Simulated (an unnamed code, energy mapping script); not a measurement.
# Spin model of NaFeO2 from collinear orders

Wanted: the magnetic order of NaFeO2, its couplings and an estimate of its ordering temperature, by PBEsol+U (5.4 eV).

Program: the unnamed code. Level of theory: PBEsol with U = 5.4 eV on Fe d, ortho-atomic projectors, SCF threshold 1e-09 eV, JTH files; plane waves, U on orthogonalised atomic orbitals unless named otherwise, collinear spin, no spin–orbit coupling. Results are calculated unless marked as measured.

The database entry behind the starting cell differs from later determinations by our own check (an axis about 1.0 % short against later determinations), so it need not match the best structure at ambient conditions.

### Step 1. Starting point

Symmetry: R-3m, No. 166, trigonal system. Conventional cell: a = 3.019 Å, b = 3.019 Å, c = 15.934 Å, α = 90.00°, β = 90.00°, γ = 120.00°. Nearest to Na lie 6 O at 2.49 Å. Nearest to Fe lie 6 O at 1.95 Å. Nearest to O lie 3 Fe at 1.95 Å and 3 Na at 2.49 Å. Farther neighbours and most contacts between anions are not listed.

The U corrects the self-interaction that lets semilocal functionals spread d and f electrons too far. Its value here is typed, not computed. Settings are also changed on purpose: SCF threshold 1e-09 eV, JTH files.

### Step 2. A run to fix the orbital filling

A corrected shell can settle in several orbital fillings. One parallel run, with an occupation width a fifth wider than the orders use, therefore is to supply the occupation matrices.

File input.yaml:

```yaml
crystal:
  lattice:
    - [1.509368872, 0.871434525, 5.311356463]
    - [-1.509368872, 0.871434525, 5.311356463]
    - [0.0, -1.742869049, 5.311356463]
  atoms:
    - { symbol: Na, position: [0.0, 0.0, 0.0] }
    - { symbol: Fe, position: [0.5, 0.5, 0.5], spin: 4.0 }
    - { symbol: O, position: [0.778, 0.778, 0.778] }
    - { symbol: O, position: [0.222, 0.222, 0.222] }
magnetization:
  spin_polarized: true
kpoints:
  mp_grid: { grid: [10, 10, 10] }
hamiltonian:
  xc: pbesol
  hubbard:
    sites: [{ species: Fe, l: d, u_eff: 5.4 }]
    projectors: ortho-atomic
  pseudopotentials: { kind: paw, source: jth }
scf:
  occupations: { method: fermi_dirac, width: 0.06 }
  convergence: { dr2_threshold: 1.0e-09 }
output:
  eigenvalues: true
```

The run is started by

```bash
$ dft run input.yaml --threads 4 --pin off --max-ram 8192MiB --backend cpu --events-out ev --progress --plain --runs-dir out
```

Log:

```text
Error: inconsistent input (hamiltonian.pseudopotentials.source, hamiltonian.xc, hamiltonian.pseudopotentials.xc_functional): this build's library has no table of `source: jth` for `kind: paw` and the PBEsol files: it has one for `kind: paw` and the PBE files, or for `kind: paw` and the LDA files. Leave `source` out
```

The job ended after 0.03 s (4 threads of Arm Neoverse V1, shared host; peak memory 0.037 GiB).

The input was rejected at the start.

The program's message: “Error: inconsistent input (hamiltonian.pseudopotentials.source, hamiltonian.xc, hamiltonian.pseudopotentials.xc_functional): this build's library has no table of `source: jth` for `kind: paw` and the …”

No matrices came of it, so the orders below start without them.

### Step 3. Run 1 (parallel; cell A, 8 atoms)

The parallel order is the zero of energy for this cell and mesh.

input.yaml, the sections that differ from step 2:

```yaml
crystal:
  lattice:
    - [-1.509368872, 2.614303574, 0.0]
    - [-4.528106616, -2.614303574, 0.0]
    - [1.509368872, 0.871434525, 5.311356463]
  atoms:
    - { symbol: Na, position: [0.5, 0.5, 0.0] }
    - { symbol: Na, position: [0.0, 0.0, 0.0] }
    - { symbol: Fe, position: [0.5, 0.0, 0.5], spin: 4.0 }
    - { symbol: Fe, position: [0.0, 0.5, 0.5], spin: 4.0 }
    - { symbol: O, position: [0.5, 0.278, 0.334] }
    - { symbol: O, position: [0.0, 0.778, 0.334] }
    - { symbol: O, position: [0.5, 0.722, 0.666] }
    - { symbol: O, position: [0.0, 0.222, 0.666] }
kpoints:
  mp_grid: { grid: [9, 5, 5] }
scf:
  occupations: { method: fermi_dirac, width: 0.05 }
  convergence: { dr2_threshold: 1.0e-09 }
# magnetization, hamiltonian, output: as in step 2
```

Log:

```text
Error: inconsistent input (hamiltonian.pseudopotentials.source, hamiltonian.xc, hamiltonian.pseudopotentials.xc_functional): this build's library has no table of `source: jth` for `kind: paw` and the PBEsol files: it has one for `kind: paw` and the PBE files, or for `kind: paw` and the LDA files. Leave `source` out
```

Run time: 0.03 s. Hardware: 4 threads; peak memory 0.037 GiB.

The program refused the input before any cycle.

The program's message: “Error: inconsistent input (hamiltonian.pseudopotentials.source, hamiltonian.xc, hamiltonian.pseudopotentials.xc_functional): this build's library has no table of `source: jth` for `kind: paw` and the …”

### Step 4. Order 2: parallel, cell B of 12 atoms

The parallel order again, as the reference for this cell.

input.yaml, the sections that differ from step 3:

```yaml
crystal:
  lattice:
    - [-4.528106616, -2.614303574, 0.0]
    - [-4.528106616, 2.614303574, 0.0]
    - [-1.509368872, -0.871434525, -5.311356463]
  atoms:
    - { symbol: Na, position: [0.666666667, 0.666666667, 0.0] }
    - { symbol: Na, position: [0.333333333, 0.333333333, 0.0] }
    - { symbol: Na, position: [0.0, 0.0, 0.0] }
    - { symbol: Fe, position: [0.166666667, 0.666666667, 0.5], spin: 4.0 }
    - { symbol: Fe, position: [0.833333333, 0.333333333, 0.5], spin: 4.0 }
    - { symbol: Fe, position: [0.5, 0.0, 0.5], spin: 4.0 }
    - { symbol: O, position: [0.444666667, 0.666666667, 0.666] }
    - { symbol: O, position: [0.111333333, 0.333333333, 0.666] }
    - { symbol: O, position: [0.778, 0.0, 0.666] }
    - { symbol: O, position: [0.888666667, 0.666666667, 0.334] }
    - { symbol: O, position: [0.555333333, 0.333333333, 0.334] }
    - { symbol: O, position: [0.222, 0.0, 0.334] }
kpoints:
  mp_grid: { grid: [6, 6, 5] }
# magnetization, hamiltonian, scf, output: as in step 3
```

Log:

```text
Error: inconsistent input (hamiltonian.pseudopotentials.source, hamiltonian.xc, hamiltonian.pseudopotentials.xc_functional): this build's library has no table of `source: jth` for `kind: paw` and the PBEsol files: it has one for `kind: paw` and the PBE files, or for `kind: paw` and the LDA files. Leave `source` out
```

It took 0.03 s on 4 threads; peak memory 0.037 GiB.

The program refused the input before any cycle.

The program's message: “Error: inconsistent input (hamiltonian.pseudopotentials.source, hamiltonian.xc, hamiltonian.pseudopotentials.xc_functional): this build's library has no table of `source: jth` for `kind: paw` and the …”

### Step 5. Order 3: parallel, cell C of 8 atoms

A new cell needs its own zero of energy.

input.yaml, the sections that differ from step 4:

```yaml
crystal:
  lattice:
    - [-3.018737744, 0.0, 0.0]
    - [0.0, 5.228607148, 0.0]
    - [1.509368872, -0.871434525, -5.311356463]
  atoms:
    - { symbol: Na, position: [0.0, 0.0, 0.0] }
    - { symbol: Na, position: [0.5, 0.5, 0.0] }
    - { symbol: Fe, position: [0.25, 0.75, 0.5], spin: 4.0 }
    - { symbol: Fe, position: [0.75, 0.25, 0.5], spin: 4.0 }
    - { symbol: O, position: [0.833, 0.611, 0.666] }
    - { symbol: O, position: [0.333, 0.111, 0.666] }
    - { symbol: O, position: [0.667, 0.889, 0.334] }
    - { symbol: O, position: [0.167, 0.389, 0.334] }
kpoints:
  mp_grid: { grid: [9, 5, 9] }
# magnetization, hamiltonian, scf, output: as in step 4
```

Log:

```text
Error: inconsistent input (hamiltonian.pseudopotentials.source, hamiltonian.xc, hamiltonian.pseudopotentials.xc_functional): this build's library has no table of `source: jth` for `kind: paw` and the PBEsol files: it has one for `kind: paw` and the PBE files, or for `kind: paw` and the LDA files. Leave `source` out
```

The job ended after 0.03 s (4 threads; peak memory 0.037 GiB).

The program refused the input before any cycle.

The program's message: “Error: inconsistent input (hamiltonian.pseudopotentials.source, hamiltonian.xc, hamiltonian.pseudopotentials.xc_functional): this build's library has no table of `source: jth` for `kind: paw` and the …”

### Step 6. Parallel start in cell D (8 atoms)

A new cell needs its own zero of energy.

input.yaml, the sections that differ from step 5:

```yaml
crystal:
  lattice:
    - [1.509368872, -2.614303574, 0.0]
    - [3.018737744, 0.0, 0.0]
    - [1.509368872, -0.871434524, 10.622712926]
  atoms:
    - { symbol: Na, position: [0.0, 0.0, 0.0] }
    - { symbol: Na, position: [0.5, 0.5, 0.5] }
    - { symbol: Fe, position: [0.75, 0.75, 0.75], spin: 4.0 }
    - { symbol: Fe, position: [0.25, 0.25, 0.25], spin: 4.0 }
    - { symbol: O, position: [0.611, 0.611, 0.167] }
    - { symbol: O, position: [0.111, 0.111, 0.667] }
    - { symbol: O, position: [0.889, 0.889, 0.333] }
    - { symbol: O, position: [0.389, 0.389, 0.833] }
kpoints:
  mp_grid: { grid: [10, 10, 10] }
# magnetization, hamiltonian, scf, output: as in step 5
```

Log:

```text
Error: inconsistent input (hamiltonian.pseudopotentials.source, hamiltonian.xc, hamiltonian.pseudopotentials.xc_functional): this build's library has no table of `source: jth` for `kind: paw` and the PBEsol files: it has one for `kind: paw` and the PBE files, or for `kind: paw` and the LDA files. Leave `source` out
```

Wall time 0.03 s (4 threads); peak memory 0.037 GiB.

The input was rejected at the start.

The program's message: “Error: inconsistent input (hamiltonian.pseudopotentials.source, hamiltonian.xc, hamiltonian.pseudopotentials.xc_functional): this build's library has no table of `source: jth` for `kind: paw` and the …”

### Step 7. Order 5: parallel, cell E of 12 atoms

A new cell needs its own zero of energy.

input.yaml, the sections that differ from step 6:

```yaml
crystal:
  lattice:
    - [-3.018737744, 0.0, 0.0]
    - [-1.509368872, 0.871434525, 5.311356463]
    - [-1.509368872, 7.842910722, 0.0]
  atoms:
    - { symbol: Na, position: [0.0, 0.0, 0.0] }
    - { symbol: Na, position: [0.333333333, 0.0, 0.333333333] }
    - { symbol: Na, position: [0.666666667, 0.0, 0.666666667] }
    - { symbol: Fe, position: [0.333333333, 0.5, 0.833333333], spin: 4.0 }
    - { symbol: Fe, position: [0.666666667, 0.5, 0.166666667], spin: 4.0 }
    - { symbol: Fe, position: [0.0, 0.5, 0.5], spin: 4.0 }
    - { symbol: O, position: [0.962666667, 0.334, 0.740666667] }
    - { symbol: O, position: [0.296, 0.334, 0.074] }
    - { symbol: O, position: [0.629333333, 0.334, 0.407333333] }
    - { symbol: O, position: [0.704, 0.666, 0.926] }
    - { symbol: O, position: [0.037333333, 0.666, 0.259333333] }
    - { symbol: O, position: [0.370666667, 0.666, 0.592666667] }
kpoints:
  mp_grid: { grid: [9, 9, 9] }
# magnetization, hamiltonian, scf, output: as in step 6
```

Log:

```text
Error: inconsistent input (hamiltonian.pseudopotentials.source, hamiltonian.xc, hamiltonian.pseudopotentials.xc_functional): this build's library has no table of `source: jth` for `kind: paw` and the PBEsol files: it has one for `kind: paw` and the PBE files, or for `kind: paw` and the LDA files. Leave `source` out
```

Wall time 0.03 s (4 threads); peak memory 0.037 GiB.

The input was rejected at the start.

The program's message: “Error: inconsistent input (hamiltonian.pseudopotentials.source, hamiltonian.xc, hamiltonian.pseudopotentials.xc_functional): this build's library has no table of `source: jth` for `kind: paw` and the …”

### Step 8. From energies to couplings

Each energy difference is a sum of couplings weighted by the pairs that the order reverses. A few near shells are fitted to the differences by least squares. Energies are those extrapolated to zero occupation width, not the free energies F.

No pair of orders in one cell converged with its signs kept, so no coupling can be fitted.

### Step 9. Summary of results

| Item | Value |
| --- | --- |
| couplings | not obtained |

In words: The program refused these inputs, so nothing was computed.

[Logs and program files are shortened in this print: banners, set-up blocks, solver, clock and traceback lines can be left out without a mark of their own.]

[Logs are printed without paths, hosts, clocks, repeated set-up lines and the standing remarks that a program may print on its own settings, such as how far it seeks lower states.]

[Hosts, paths, dates, database ids (printed as entryN), source tags and the programs' standing remarks are cut or masked in the printed files.]

[Where a cell is said to come from a database of computed structures, the database is the Materials Project.]
